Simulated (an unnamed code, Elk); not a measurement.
# Polarisability and absorbance of two-dimensional TiSeS (model structure), part 2 of 2

A sheet has no bulk dielectric constant, so the results for TiSeS (model structure) are given per area. The cell was made here by substitution or stacking, whether or not such a phase is known. The cell is first relaxed with the unnamed code.

Elk 11.2.3 (patched build); DFT, PBE, all-electron APW+lo, Dirac cores, scalar-relativistic bands, independent-particle optical response without local fields.

So far: Set-up; Relaxation.

## (3) Ground state

First the ground state: is it a metal or has it a gap?

This step: DFT, PBE, all-electron APW+lo, Dirac cores, scalar-relativistic bands, ground state (Elk 11.2.3 (patched build)).

The cell differs from the one that the last finished run ended in (c 29.611 → 18.803 Å).

File elk.in:

```
tasks
  0
  120

xctype
  20

nempty
  30

lorbcnd
  .true.

rgkmax
  7.0

swidth
  0.0018375

maxscl
  100

epsengy
  1e-05

sppath
  './'

avec
  6.555407007397 0.000000005319 0.000000000000
  -3.277703508304 5.677148997893 0.000000000000
  0.000000000000 0.000000000000 35.532830765546

atoms
  3
  'Se.in'
  1
  0.666666666667 0.333333333333 0.579086753200   0.000 0.000 0.000
  'Ti.in'
  1
  0.000000000000 1.000000000000 0.492326799700   0.000 0.000 0.000
  'S.in'
  1
  0.333333333333 0.666666666667 0.420913246800   0.000 0.000 0.000

ngridk
  19 19 1
```

Run with:

```
> OMP_NUM_THREADS=4 elk
```

Numbers of over 12 decimals in the logs are rounded to 6 here.

The log of the run:

```text
┌─────────────────────────┐
│ Elk code version 11.2.3 │
└─────────────────────────┘

All units are atomic (Hartree, Bohr, etc.)

┌─────────────────────────────────────────────────┐
│ Ground-state run starting from atomic densities │
└─────────────────────────────────────────────────┘

Lattice vectors :
   6.555407007      0.5319000000E-08   0.000000000
  -3.277703508       5.677148998       0.000000000
   0.000000000       0.000000000       35.53283077

Reciprocal lattice vectors :
  0.9584737145      0.5533750581      -0.000000000
 -0.8980073782E-09   1.106750115       0.000000000
   0.000000000      -0.000000000      0.1768276034

Unit cell volume      :    1322.390624
Brillouin zone volume :   0.1875771115

Muffin-tin inner radius fraction :   0.1000000000E-01

Nuclei treated as point charges

Species : 1 (Se)
 parameters loaded from : Se.in
 name : selenium
 nuclear charge    :   -34.00000000
 electronic charge :    34.00000000
 atomic mass :    143935.2749
 muffin-tin radius :    2.400000000
 number of radial points in muffin-tin :    993
 inner part over the whole radius :   0.9976188588E-02
 number on inner part of muffin-tin    :    703
 approximate nuclear radius :   0.7785908700E-04
 number of mesh points to nuclear radius :    342
 atomic positions (lattice), magnetic fields (Cartesian) :
  1 :   0.00000000  0.00000000  0.00000000    0.00000000  0.00000000  0.00000000

Species : 2 (Ti)
 parameters loaded from : Ti.in
 name : titanium
 nuclear charge    :   -22.00000000
 electronic charge :    22.00000000
 atomic mass :    87256.20317
 muffin-tin radius :    2.351320332
 number of radial points in muffin-tin :    993
 inner part over the whole radius :   0.9890566375E-02
 number on inner part of muffin-tin    :    698
 approximate nuclear radius :   0.6805665174E-04
 number of mesh points to nuclear radius :    325
 atomic positions (lattice), magnetic fields (Cartesian) :
  1 :   0.33333333  0.66666667  0.91324005    0.00000000  0.00000000  0.00000000

Species : 3 (S)
 parameters loaded from : S.in
 name : sulphur
 nuclear charge    :   -16.00000000
 electronic charge :    16.00000000
 atomic mass :    58450.91931
 muffin-tin radius :    2.155376971
 number of radial points in muffin-tin :    793
 inner part over the whole radius :   0.9951906434E-02
 number on inner part of muffin-tin    :    554
 approximate nuclear radius :   0.6195814986E-04
 number of mesh points to nuclear radius :    251
 atomic positions (lattice), magnetic fields (Cartesian) :
  1 :   0.66666667  0.33333333  0.84182649    0.00000000  0.00000000  0.00000000

Total number of atoms per unit cell :    3
Total muffin-tin volume :    154.3019984
 ratio of muffin-tin to unit cell volume :   0.1166841292

Spin treatment :
 spin-unpolarised

Number of Bravais lattice symmetries :   24
Number of crystal symmetries         :    6
Crystal has no inversion symmetry
Complex Hermitian eigensolver will be used

k-point grid :     19    19     1
k-point offset :    0.000000000       0.000000000       0.000000000
k-point set is reduced with full crystal symmetry group
Total number of k-points :       70

Muffin-tin radius times maximum |G+k| :    7.000000000
 using average radius
Maximum |G+k| for APW functions       :    3.040527054
Maximum (1/2)|G+k|²                   :    4.622402383
Maximum |G| for potential and density :    12.00000000
Constant for pseudocharge density :    7
 order of it for each species :   14  14  14
 order of it for pair densities of each species (exact exchange by exxq0 0: 14) :   11  10   8
Radial integration step length :    1

G-vector grid sizes :     27    27   140
Number of G-vectors :    38751

Maximum angular momentum used for
 APW functions            :    8
 outer part of muffin-tin :    6
 inner part of muffin-tin :    2

Total nuclear charge    :   -72.00000000
Total core charge       :    38.00000000
Total valence charge    :    34.00000000
Total excess charge     :    0.000000000
Total electronic charge :    72.00000000

Effective Wigner radius, rₛ :    1.636739456

Number of empty states         :     90
Total number of valence states :    108
Total number of core states    :     38

Conduction state local-orbitals added automatically
Third-order local-orbitals added for an l without core states : F
Total number of local-orbitals :    180

Exchange-correlation functional :     20     0     0
 Perdew-Burke-Ernzerhof, Phys. Rev. Lett. 77, 3865 (1996)
 gradient requirement :    1
 generalised gradient approximation (GGA)

Smearing type :    3
 Fermi-Dirac
Smearing width :   0.1837500000E-02
Effective electronic temperature (K) :    580.2366081

Mixing type :    3
 Broyden mixing, J. Phys. A: Math. Gen. 17, L317 (1984)

Kohn-Sham potential initialised from atomic data

┌──────────────────────────────┐
│ Self-consistent loop started │
└──────────────────────────────┘

┌─────────────────┐
│ Loop number : 1 │
└─────────────────┘

Energies :
 Fermi                       :    -0.144492
 sum of occupied eigenvalues :     -2154.9920312044
 electron kinetic            :      3749.9857802811
 core electron kinetic       :      3461.3818258332
 Coulomb                     :     -7278.1394333916
 Coulomb potential           :     -5699.3248261189
 nuclear-nuclear             :      1032.6085071534
 electron-nuclear            :     -10925.508190129
 Hartree                     :      2614.7602495843
 Madelung                    :     -4428.4770203321
 xc potential                :     -205.65298536650
 exchange                    :     -152.49677923115
 correlation                 :     -3.255120
 electron entropic           :    -0.53884434492776E-04
 total energy                :     -3683.9056066907

Density of states at Fermi energy :    3.782084449
 (states/Hartree/unit cell)

Estimated indirect band gap :   0.6615410232E-02
 from k-point 1 to k-point 10
Estimated direct band gap   :   0.2601521947E-01
 at k-point 1

Charges :
 core                        :    38.00000000
 valence                     :    34.00000000
 interstitial                :    4.912505883
 muffin-tins (core leakage)
  species : 1 (Se)
   atom 1                    :    32.57357536     (  0.5847241234E-04)
  species : 2 (Ti)
   atom 1                    :    19.86327489     ( -0.2188030734E-06)
  species : 3 (S)
   atom 1                    :    14.65064387     (  0.9394370525E-04)
 total in muffin-tins        :    67.08749412
 total calculated charge     :    71.99871339
 total charge                :    72.00000000
 error                       :   0.1286610739E-02

┌─────────────────┐
│ Loop number : 2 │
└─────────────────┘

Energies :
 Fermi                       :    -0.144046
 sum of occupied eigenvalues :     -2154.9567400904
 electron kinetic            :      3749.9025515144
 core electron kinetic       :      3461.3126201778
 Coulomb                     :     -7278.1679687118
 Coulomb potential           :     -5699.2172392099
 nuclear-nuclear             :      1032.6085071534
 electron-nuclear            :     -10925.673314378
 Hartree                     :      2614.8968385133
 Madelung                    :     -4428.5593491068
 xc potential                :     -205.64205239494
 exchange                    :     -152.49999818616
 correlation                 :     -3.255217
 electron entropic           :    -0.59777315575696E-04
 total energy                :     -3684.0206922287

Density of states at Fermi energy :    4.270268553
 (states/Hartree/unit cell)

Estimated indirect band gap :   0.5913450178E-02
 from k-point 1 to k-point 11
Estimated direct band gap   :   0.2501466849E-01
 at k-point 1

Charges :
 core                        :    38.00000000
 valence                     :    34.00000000
 interstitial                :    4.911321948
 muffin-tins (core leakage)
  species : 1 (Se)
   atom 1                    :    32.56934398     (  0.5847787407E-04)
  species : 2 (Ti)
   atom 1                    :    19.87724917     ( -0.2188050594E-06)
  species : 3 (S)
   atom 1                    :    14.64208489     (  0.9400544407E-04)
 total in muffin-tins        :    67.08867805
 total calculated charge     :    71.99871540
 total charge                :    72.00000000
 error                       :   0.1284601342E-02

RMS change in Kohn-Sham potential (target) :   0.3483486666     (  0.1000000000E-05)
Absolute change in total energy (target)   :   0.1150855381     (  0.1000000000E-04)

[... 15 loops left out ...]

┌──────────────────┐
│ Loop number : 18 │
└──────────────────┘

Energies :
 Fermi                       :    -0.75387248330945E-01
 sum of occupied eigenvalues :     -2149.5764374107
 electron kinetic            :      3751.2845241374
 core electron kinetic       :      3460.7513951478
 Coulomb                     :     -7278.7904141500
 Coulomb potential           :     -5698.4681975357
 nuclear-nuclear             :      1032.6085071534
 electron-nuclear            :     -10927.650177787
 Hartree                     :      2616.2512564839
 Madelung                    :     -4429.5563153821
 xc potential                :     -202.39276401247
 exchange                    :     -152.61769989741
 correlation                 :     -3.255191
 electron entropic           :    -0.23278991508330E-03
 total energy                :     -3683.3790138443

Density of states at Fermi energy :    20.50352375
 (states/Hartree/unit cell)

Estimated indirect band gap :   0.4150253980E-02
 from k-point 2 to k-point 11
Estimated direct band gap   :   0.5181831993E-02
 at k-point 2

Charges :
 core                        :    38.00000000
 valence                     :    34.00000000
 interstitial                :    4.853274509
 muffin-tins (core leakage)
  species : 1 (Se)
   atom 1                    :    32.50561598     (  0.5821168288E-04)
  species : 2 (Ti)
   atom 1                    :    20.21074936     ( -0.2188353516E-06)
  species : 3 (S)
   atom 1                    :    14.43036015     (  0.9497362754E-04)
 total in muffin-tins        :    67.14672549
 total calculated charge     :    71.99876887
 total charge                :    72.00000000
 error                       :   0.1231133612E-02

RMS change in Kohn-Sham potential (target) :   0.3904930102E-06 (  0.1000000000E-05)
Absolute change in total energy (target)   :   0.5161247827E-05 (  0.1000000000E-04)

Convergence targets achieved

┌──────────────────┐
│ Loop number : 19 │
└──────────────────┘

Energies :
 Fermi                       :    -0.75387209464508E-01
 sum of occupied eigenvalues :     -2149.5764348232
 electron kinetic            :      3751.2845250240
 core electron kinetic       :      3460.7513954129
 Coulomb                     :     -7278.7904125679
 Coulomb potential           :     -5698.4682080697
 nuclear-nuclear             :      1032.6085071534
 electron-nuclear            :     -10927.650164081
 Hartree                     :      2616.2512443598
 Madelung                    :     -4429.5563085330
 xc potential                :     -202.39275177745
 exchange                    :     -152.61769979221
 correlation                 :     -3.255191
 electron entropic           :    -0.23278989405278E-03
 total energy                :     -3683.3790112612

Density of states at Fermi energy :    20.50352180
 (states/Hartree/unit cell)

Estimated indirect band gap :   0.4150254476E-02
 from k-point 19 to k-point 11
Estimated direct band gap   :   0.5181833897E-02
 at k-point 2

Charges :
 core                        :    38.00000000
 valence                     :    34.00000000
 interstitial                :    4.853274530
 muffin-tins (core leakage)
  species : 1 (Se)
   atom 1                    :    32.50561597     (  0.5821168368E-04)
  species : 2 (Ti)
   atom 1                    :    20.21074887     ( -0.2188356003E-06)
  species : 3 (S)
   atom 1                    :    14.43036063     (  0.9497362085E-04)
 total in muffin-tins        :    67.14672547
 total calculated charge     :    71.99876887
 total charge                :    72.00000000
 error                       :   0.1231133868E-02

┌──────────────────────────────┐
│ Self-consistent loop stopped │
└──────────────────────────────┘

Wrote STATE.OUT
```

This step gave:

* total energy: -3683 Ha
* Fermi energy: -2.051 eV
* DOS at the Fermi level: 0.7535 states/eV/cell

There are states at the Fermi level within the smearing, so the occupations stay smeared and the carriers get a Drude term.

## (4) Independent particles

With the density converged, the vertical transitions are summed over the zone.

This step: DFT, PBE, all-electron APW+lo, Dirac cores, scalar-relativistic bands, independent-particle optical response without local fields (Elk 11.2.3 (patched build)).

Changes to elk.in since step 3:

```diff
@@ -1,4 +1,10 @@
 tasks
-  0
-  120
+  121
+
+optcomp
+  1 1
+  3 3
+
+intraband
+  .true.
 
@@ -17,9 +23,7 @@
 swidth
-  0.0018375
+  0.0036749
 
-maxscl
-  100
-
-epsengy
-  1e-05
+wplot
+  400 100 0
+  0.0 0.55124
```

Run with:

```
> OMP_NUM_THREADS=4 elk
```

The log of the run:

```text
┌─────────────────────────────────┐
│ Elk code version 11.2.3 started │
└─────────────────────────────────┘

Info(readinput): the functional depends on the density's gradient
 muffin-tin radial points multiplied by    2.00000
 (not where nrmtscf is given)

┌────────────────────┐
│ Current task : 121 │
└────────────────────┘
Info(checkmt): changed muffin-tin radius of species 2 (Ti) from   2.4000 to   2.3513
Info(checkmt): changed muffin-tin radius of species 3 (S) from   2.2000 to   2.1554

Info(findsymcrys): atomic basis shift (lattice) :
  0.3333333333      0.6666666667      0.4209132468
See GEOMETRY.OUT for new atomic positions

Info(dielectric):
 dielectric tensor written to EPSILON_ij.OUT
 optical conductivity written to SIGMA_ij.OUT
 plasma frequency written to PLASMA_ij.OUT
 for components
  i = 1, j = 1
  i = 3, j = 3

┌──────────────────┐
│ Elk code stopped │
└──────────────────┘
```

Read-outs, printed or worked out from the files:

- strongest absorbance peak: 10.09 eV
- peak absorbance: 14.61 %

The absorbance of the free sheet, E ∥ x has structure finer than the step of the table below, so its rows give means over 0.5 eV, whole bins alone (the curve runs from 0.3 to 15.0 eV). Peaks (eV: height): 1.20: 13.1, 3.94: 13.9, 5.51: 9.38, 10.09: 14.6.

Table of absorbance of the free sheet, E ∥ x by photon energy; means over each step:

| photon energy (eV) | absorbance of the free sheet, E ∥ x (%) |
| --- | --- |
| 1.0 | 7.73 |
| 1.5 | 9.24 |
| 2.0 | 4.42 |
| 2.5 | 5.81 |
| 3.0 | 6.50 |
| 3.5 | 8.82 |
| 4.0 | 12.8 |
| 4.5 | 12.5 |
| 5.0 | 9.75 |
| 5.5 | 8.32 |
| 6.0 | 6.01 |
| 6.5 | 4.42 |
| 7.0 | 3.92 |
| 7.5 | 6.34 |
| 8.0 | 6.69 |
| 8.5 | 8.17 |
| 9.0 | 10.7 |
| 9.5 | 10.8 |
| 10.0 | 13.0 |
| 10.5 | 12.6 |
| 11.0 | 10.6 |
| 11.5 | 9.54 |
| 12.0 | 9.29 |
| 12.5 | 9.08 |
| 13.0 | 7.29 |
| 13.5 | 7.72 |
| 14.0 | 6.61 |
| 14.5 | 5.13 |

The Im polarisability per area, E ∥ x has structure finer than the step of the table below, so its rows give means over 0.5 eV, whole bins alone (the curve runs from 0.3 to 15.0 eV). Peaks (eV: height): 0.86: 12.2, 1.20: 19.8, 3.94: 6.48.

Table of Im polarisability per area, E ∥ x by photon energy; means over each step:

| photon energy (eV) | Im polarisability per area, E ∥ x (Å) |
| --- | --- |
| 1.0 | 12.9 |
| 1.5 | 11.1 |
| 2.0 | 3.63 |
| 2.5 | 3.87 |
| 3.0 | 3.65 |
| 3.5 | 4.35 |
| 4.0 | 5.79 |
| 4.5 | 5.03 |
| 5.0 | 3.44 |
| 5.5 | 2.60 |
| 6.0 | 1.68 |
| 6.5 | 1.12 |
| 7.0 | 0.914 |
| 7.5 | 1.42 |
| 8.0 | 1.41 |
| 8.5 | 1.65 |
| 9.0 | 2.10 |
| 9.5 | 2.01 |
| 10.0 | 2.36 |
| 10.5 | 2.17 |
| 11.0 | 1.70 |
| 11.5 | 1.45 |
| 12.0 | 1.35 |
| 12.5 | 1.26 |
| 13.0 | 0.953 |
| 13.5 | 0.976 |
| 14.0 | 0.799 |
| 14.5 | 0.588 |

Re polarisability per area, E ∥ x against photon energy:

| photon energy (eV) | Re polarisability per area, E ∥ x (Å) |
| --- | --- |
| 0.5 | 0.369 |
| 1.0 | 8.49 |
| 1.5 | -3.15 |
| 2.0 | -0.0269 |
| 2.5 | 1.69 |
| 3.0 | 1.39 |
| 3.5 | 1.90 |
| 4.0 | -0.00607 |
| 4.5 | -0.647 |
| 5.0 | -2.21 |
| 5.5 | -1.28 |
| 6.0 | -1.45 |
| 6.5 | -0.788 |
| 7.0 | -0.116 |
| 7.5 | 0.409 |
| 8.0 | 0.0558 |
| 8.5 | 0.578 |
| 9.0 | 0.183 |
| 9.5 | -0.183 |
| 10.0 | 0.0149 |
| 10.5 | -1.04 |
| 11.0 | -1.08 |
| 11.5 | -1.00 |
| 12.0 | -0.902 |
| 12.5 | -1.18 |
| 13.0 | -1.07 |
| 13.5 | -0.992 |
| 14.0 | -1.21 |
| 14.5 | -1.01 |

## (5) Results

- strongest absorbance peak: 10.1 eV
- peak absorbance: 14.6 %

At this level (PBE, independent particles) the TiSeS sheet is metallic or nearly so and absorbs 4.7 % of green light at normal incidence. In the base run the highest peak of the absorbance, the carriers’ rise at the lowest energies apart, is 14.6 % of normally incident light, at 10.09 eV (E ∥ x, up to 15 eV). The carriers' damping of 0.1 eV is typed, not computed; it shapes the response at the lowest energies. The run has no spin polarisation; magnetic order or correlation, untested here, could change the spectrum. The sum runs over mesh points, so small or evenly spaced maxima can still be ripples of the mesh. In the base run the cell is 18.8 Å high, and the in-plane polarisability is (ε − 1) times that height over 4π; a run in another cell uses its own height. Besides steps told in other documents, this task had 1 step that ran out of time; those not told in a step above aren't shown.

[Machine, clock and banner lines and Python warnings are left out of the logs.]

[Logs are printed without paths, hosts, clocks, repeated set-up lines and the standing remarks that a program may print on its own settings, such as how far it seeks lower states.]

[Hosts, paths, dates, database ids (printed as entryN), source tags and the programs' standing remarks are cut or masked in the printed files.]
